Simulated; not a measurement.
# The substitutional impurity K_Mg in MgO (Fm-3m) at charge +1, part 2 of 2

How does the lattice of MgO (Fm-3m) respond to K_Mg at charge +1, and which states lie at the filling edge? The model is a cell of 54 host atoms with 1 Mg taken out and 1 K put in.

Plane-wave PAW DFT, r2SCAN; relaxation and single points of a defect supercell at fixed charge in a uniform background.

So far: The structure; Relaxing the atoms, r2SCAN.

### Step 3. Single point

Level of this step: plane-wave PAW DFT, r2SCAN; single point of a charged defect supercell on the structure relaxed with r2SCAN; PAW set soft_1.

The relaxed structure is kept and the sampling changed to a 2×2×2 shifted mesh. This run also reports how far each state near the gap is spread, and the spin density at the nuclei.

The sampling is now a 2×2×2 shifted mesh.

File qp1_M2.point/input.yaml:

```yaml
crystal:
  checkpoint: "../qp1_M2.relax.run"
  host: checkpoint
total_charge: 1
basis:
  ecutwfc: 500
  xc_grid: 2
hamiltonian:
  xc: r2scan
  pseudopotentials: { kind: paw, paw: { folder: soft_1 } }
kpoints:
  mp_grid: { grid: [2, 2, 2], shift: [0.5, 0.5, 0.5] }
magnetization:
  spin_polarized: true
  initial_magnetization: 2
  spin_locking: { lock_magnetization: hard }
scf:
  occupations: { method: fermi_dirac, width: 0.01 }
  max_iter: 80
output:
  forces: true
  eigenvalues: true
  charged_corrections:
    epsilon: 3.24
    static_epsilon: 10.37
    defect_position: [0.666667, 0.666667, 0.333333]
  eigenstates: { localisation: true }
  populations: true
  efg: {}
checkpoint:
  read: "../qp1_M2.relax.run"
  write: "../qp1_M2.point.run"
  compress: false
  write_wavefunctions: false
  write_every: 100000
```

The run is started by

```console
> dft run input.yaml --threads 4 --pin off --max-ram 7536MiB --backend cpu --events-out ev --progress --plain --runs-dir out
```

Numbers of over 12 decimals in the logs are rounded to 6 here.

Output:

```text
[...]
crystal.checkpoint: the structure is that of <dir>, a `relax` run, at its step 6: its result, under r2scan at a charge of 1 e; 54 atoms read, 0 with a starting moment; crystal.structure_sha256 for this input is
[...]
Crystal: 54 atoms, lattice volume = 502.776 Å³
Basis set: ecut = 500 eV, 12675 PW (Γ), exchange–correlation on 144×144×144 points (8 copies of the dense FFT grid, shifted against one another)
Bands: 270, of which v1, the nominal top of the filled ones, is band 215 counted from 1 (214 counted from 0)
Symmetry: 1 space group operations
[...]
k-points: 4 of 8 (time reversal used)
[...]
Stability of the state it starts from, as read at its close in the collinear treatment: not read, because the mixer in use, unlike msr1, does not test its closes by its own steps (another_mixer); its run was given moments
Starting moments: Σ|m| = 2 μB on 54 of 54 sites; this step starts from the density that it was given
[...]
SCF iter  15: F=-67070.699842 eV  HF=-67070.699842 eV  |F-HF|=4.51e-10  |Δ(HF+E_count)|=  6.84e-10  Δρ=6.15e-7 (↑4.61e-7 ↓6.15e-7)  dr2=3.04e-9  dr2_τ=8.53e-11  dr2_m=2.01e-10  M=2.000 μB ∫|m|=2.242 μB  ethr=4.29e-12  ⟨swp⟩=2.0  Hψ=3088  notcnv=0
SCF 1 converged in 15 iterations: F = -67070.699842 eV  dr2 = 3.04e-9
[...]
this state was not tested for a lower state beside it, because the mixer in use, unlike msr1, does not test its closes by its own steps (another_mixer; see scf.mixing.algorithm and scf.lower_state_search)
SCF converged after 15 iterations
Magnetization: 2.0000 μB (216.0000 up, 214.0000 down)
Absolute magnetization: 2.2392 μB (∫|ρ↑−ρ↓|, with the PAW one-centre terms)
[...]
Per-site moments (μB) at R_I (Å): [(0.00123505, 0.809229), (0.062543, 0.863342), (-0.000359506, 0.866415), [... 51 left out ...]
Free energy (F): -67070.699842 eV
[...]
Internal energy: -67070.699761 eV  (E = F + TS)
E sigma→0 (E₀):  -67070.699802 eV
Entropy (-TS):   -0.000081 eV (-0.002 meV/atom)
Fermi energy:    7.727214 (↑ 10.855175, ↓ 7.725628) eV
[...]
--- Forces (eV/Å), atoms counted from 1 ---
  atom   1  Mg    -0.06336428    -0.06492974     0.09519362
  atom   2  O      0.00125263     0.00228980    -0.04018311
  [... 6 atoms left out ...]
  atom   9  Mg    -0.08705387     0.08462398     0.00136763
  [... 3 atoms left out ...]
  atom  13  Mg    -0.08817245    -0.00225420     0.08540994
  [... 14 atoms left out ...]
  atom  28  O     -0.04005477    -0.04240131     0.17249350
  [... 3 atoms left out ...]
  atom  32  O     -0.04114408     0.16976100    -0.04577928
  [... 1 atom left out ...]
  atom  34  O     -0.16347666     0.04870870     0.05061229
  [... 9 atoms left out ...]
  atom  44  O      0.16354775    -0.04211410    -0.04563880
  [... 1 atom left out ...]
  atom  46  O      0.04446423    -0.16769163     0.05025752
  atom  47  Mg     0.00051303     0.09222205    -0.08737911
  [... 2 atoms left out ...]
  atom  50  O      0.04524579     0.04889478    -0.17275099
  atom  51  K     -0.00551279    -0.00423146    -0.00382868
  [... 3 atoms left out ...]
  max |Σ_I F_I| component: 1.04e-2 eV/Å
--- PAW observables at the nuclei: V_zz in 10²¹ V/m², potentials from the cell's mean, atoms counted from 1 ---
  [... 16 lines on atoms farther from the defect left out ...]
  atom   9  Mg V_zz =    +0.473788   η = 0.5583   by run symmetry: allowed
            electrostatic potential = -1105.738731 V   contact ρ = 7811.473180 e/Å³   contact ρ_s (e/Å³): all electrons -0.053276, valence -0.051886
  [... 6 lines on atoms farther from the defect left out ...]
  atom  13  Mg V_zz =    +0.469669   η = 0.5967   by run symmetry: allowed
[...]
atom  28  O  V_zz =    +2.492553   η = 0.1609   by run symmetry: allowed
[...]
atom  32  O  V_zz =    +2.524973   η = 0.1595   by run symmetry: allowed
[...]
atom  34  O  V_zz =    +2.676470   η = 0.1544   by run symmetry: allowed
[...]
atom  44  O  V_zz =    +2.600172   η = 0.1535   by run symmetry: allowed
[...]
atom  46  O  V_zz =    +2.601625   η = 0.1605   by run symmetry: allowed
[...]
atom  47  Mg V_zz =    +0.469137   η = 0.6169   by run symmetry: allowed
[...]
atom  50  O  V_zz =    +2.576892   η = 0.1627   by run symmetry: allowed
[...]
atom  51  K  V_zz =    +2.251376   η = 0.0350   by run symmetry: allowed
[...]
--- Charged-cell corrections in eV (Makov–Payne, q = +1.000 e, ε = 3.240 of the electrons, 10.370 with the ions) ---
[...]
E_corr1          = +0.807157  (monopole, q²α_M/2εL)
  F Makov-Payne    = n/a  (the rows are of the electrons' constant alone; dft place-levels tells what screens the charge)
[...]
--- Band table (eV; the first three rows and the last of 8) ---
[...]
[... further k-points left out ...]
--- Löwdin populations: 54 sites ---
  site symbol       q [e]    m [muB]
     0     Mg      8.4275    -0.0044
     1      O      7.3835     0.0683
  [... 6 atoms left out ...]
     8     Mg      8.4230    -0.0033
  [... 3 atoms left out ...]
    12     Mg      8.4230    -0.0033
  [... 14 atoms left out ...]
    27      O      7.2936     0.2140
  [... 3 atoms left out ...]
    31      O      7.2929     0.2151
  [... 1 atom left out ...]
    33      O      7.2897     0.2199
  [... 9 atoms left out ...]
    43      O      7.2912     0.2176
  [... 1 atom left out ...]
    45      O      7.2914     0.2173
    46     Mg      8.4230    -0.0033
  [... 2 atoms left out ...]
    49      O      7.2920     0.2165
    50      K      8.1642     0.0466
  [... 3 atoms left out ...]
  spilling = 0.008322 (of n_electrons = 430.000000)
```

Elapsed: 3.4 min, on 4 threads of Arm Neoverse V1, shared host; peak memory 3.9 GiB; 13 min of CPU time.

Under r2SCAN at a 2×2×2 shifted mesh the largest force component on this structure is 0.17 eV/Å, so it isn't at rest in these settings.

States next to the filling edge at the first k-point, on the run's own zero (eigenstates.tsv). The participation number counts the atoms that a state is spread over, of 54; bands count from 0.

| spin | band | energy (eV) | occupation | participation | largest share on | share |
| --- | --- | --- | --- | --- | --- | --- |
| down | 208 | 7.328 | 1.00 | 22.4 | O34 | 0.06 |
| down | 209 | 7.469 | 1.00 | 27.4 | O12 | 0.05 |
| down | 210 | 7.469 | 1.00 | 27.4 | O24 | 0.05 |
| down | 211 | 7.569 | 1.00 | 15.4 | O28 | 0.10 |
| down | 212 | 7.592 | 1.00 | 24.5 | O50 | 0.08 |
| down | 213 | 7.593 | 1.00 | 24.3 | O34 | 0.09 |
| down | 214 | 7.927 | 0.00 | 15.6 | O46 | 0.13 |
| down | 215 | 7.927 | 0.00 | 15.5 | O34 | 0.14 |
| down | 216 | 14.102 | 0.00 | 53.2 | O52 | 0.02 |
| down | 217 | 16.008 | 0.00 | 52.2 | O8 | 0.02 |
| down | 218 | 16.524 | 0.00 | 41.1 | K51 | 0.07 |
| up | 210 | 7.233 | 1.00 | 21.6 | O28 | 0.08 |
| up | 211 | 7.300 | 1.00 | 30.6 | O14 | 0.04 |
| up | 212 | 7.360 | 1.00 | 27.9 | O2 | 0.05 |
| up | 213 | 7.360 | 1.00 | 27.8 | O24 | 0.05 |
| up | 214 | 7.646 | 1.00 | 29.4 | O16 | 0.04 |
| up | 215 | 7.646 | 1.00 | 29.4 | O24 | 0.04 |
| up | 216 | 14.057 | 0.00 | 53.3 | O52 | 0.02 |
| up | 217 | 15.967 | 0.00 | 52.4 | O8 | 0.02 |
| up | 218 | 16.485 | 0.00 | 40.7 | K51 | 0.07 |
| up | 219 | 16.742 | 0.00 | 48.2 | O8 | 0.03 |
| up | 220 | 16.742 | 0.00 | 48.3 | O30 | 0.03 |

Under r2SCAN at the first k-point of a 2×2×2 shifted mesh, the highest filled state is spin up, spread over 29 of 54 atoms, and the lowest empty one, 0.28 eV above it, is spin down, spread over 16 of 54 atoms.

Valence electrons by atom (Löwdin), nearest atoms first, with the excess over far atoms of the same element, which can also hold differences between inequivalent host sites (the log counts sites from 0):

| atom | distance from the centre (Å) | electrons | excess |
| --- | --- | --- | --- |
| K51 | 0.00 | 8.164 | - |
| O46 | 2.29 | 7.291 | -0.104 |
| O34 | 2.29 | 7.290 | -0.105 |
| O44 | 2.29 | 7.291 | -0.104 |
| O50 | 2.29 | 7.292 | -0.103 |
| O28 | 2.29 | 7.294 | -0.102 |
| O32 | 2.29 | 7.293 | -0.102 |
| Mg47 | 2.99 | 8.423 | -0.007 |

The largest moments in the atoms' spheres: O34 0.19, O44 0.19, O46 0.19, O50 0.19, O32 0.19, O28 0.19 μB.

Isotropic hyperfine couplings from the contact spin densities (Fermi contact term with core polarisation, no dipolar part), the largest:

| atom | isotope | distance from the centre (Å) | contact spin density (e/Å³) | A (MHz) |
| --- | --- | --- | --- | --- |
| O34 | 17O | 2.29 | 0.191 | -8.6 |
| O44 | 17O | 2.29 | 0.189 | -8.5 |
| O46 | 17O | 2.29 | 0.188 | -8.5 |
| O50 | 17O | 2.29 | 0.187 | -8.4 |
| O32 | 17O | 2.29 | 0.186 | -8.4 |
| O28 | 17O | 2.29 | 0.185 | -8.3 |
| O42 | 17O | 4.70 | 0.0508 | -2.3 |
| O18 | 17O | 4.71 | 0.0501 | -2.3 |
| O4 | 17O | 4.70 | 0.0496 | -2.2 |
| O24 | 17O | 4.71 | 0.0488 | -2.2 |

From the caveats of place-levels on the r2SCAN run of this state at a 2×2×2 shifted mesh, each cut to its opening words:

- charge +1 (2 μB): it parts from the run at its places by a charge that spreads by about 2.1 Å along one vector (1.3 Å or more is wide), by its potential at epsilon 3.24, taken [...]
- charge +1 (2 μB): a band-filling correction moves a carrier to the host's band edge, which changes its energy by -0.100 eV
- charge +1 (2 μB): its alignment with the host at atomic sites is doubtful: the cell is too small to show whether the defect's potential has decayed: take a larger one
- charge +1 (2 μB): flagged: stability check not made

### Step 4. Results

```
charge                                                                 : +1
total moment                                                           : 2.00 μB, locked in the input
energy gained in the first finished relaxation of this state as set up : 2.47 eV, from the randomly displaced start
largest displacement from the ideal sites                              : 0.19 Å
neighbours of K51                                                      : O 2.29, O 2.29, O 2.29, O 2.29, O 2.29, O 2.29 Å
move of K51 off its site                                               : 0.00 Å
highest filled state at the first k-point                              : spin up, spread over 29 of 54 atoms
lowest empty state at the first k-point                                : 0.28 eV above it, spin down, spread over 16 of 54 atoms
largest moment in an atom's sphere                                     : 0.19 μB on O34; 5 others come within a tenth of that
```

What this shows: At charge +1 the cell relaxes by 2.47 eV from its start (a figure that depends in part on that start) in its first finished relaxation; after the last one (r2SCAN) atoms stand up to 0.19 Å from the ideal sites; at the first k-point the highest filled state is spread over 29 of 54 atoms and the lowest empty one lies 0.28 eV above it. place-levels (r2SCAN) holds charge +1 at 2 μB (lowest) and 0 μB (0.08 eV over the lowest), and puts (+1/0) at 0.00 eV (with band filling) above the valence top, with a gap of 5.68 eV. The energy fell by 2.466 eV from the randomly displaced start; against the sites as typed, O50 ends farthest off, by 0.19 Å, once the mean shift is taken out. Against a neutral run at the same places, place-levels reads the difference in charge as wide (2.07 Å where it is widest against the cell, wide from 1.26 Å); the carrier so read can be that of either run. Under r2SCAN at a 2×2×2 shifted mesh, the place-levels run that reads this state adds a band-filling term of -0.10 eV, which it does where it finds carriers beyond a band edge of the host. Under r2SCAN the spin or a carrier reads as spread out; as far as it is, those hyperfine couplings shrink as the cell grows and aren't those of a centre alone. Limits: the images are only 8.9 Å apart; r2SCAN makes the gap too small and tends to spread out bound carriers; force components of up to 0.17 eV/Å remain in a run at the final settings.

[Logs are printed without paths, hosts, clocks, repeated set-up lines and the standing remarks that a program may print on its own settings, such as how far it seeks lower states.]

[Hosts, paths, dates, database ids (printed as entryN), source tags and the programs' standing remarks are cut or masked in the printed files.]

[A defect's name tells the site on which it was built; relaxed atoms can leave that site.]

[For some hosts the program warned that the k-mesh of the response run may be too coarse for force constants and the static dielectric constant; such warnings are not shown here.]
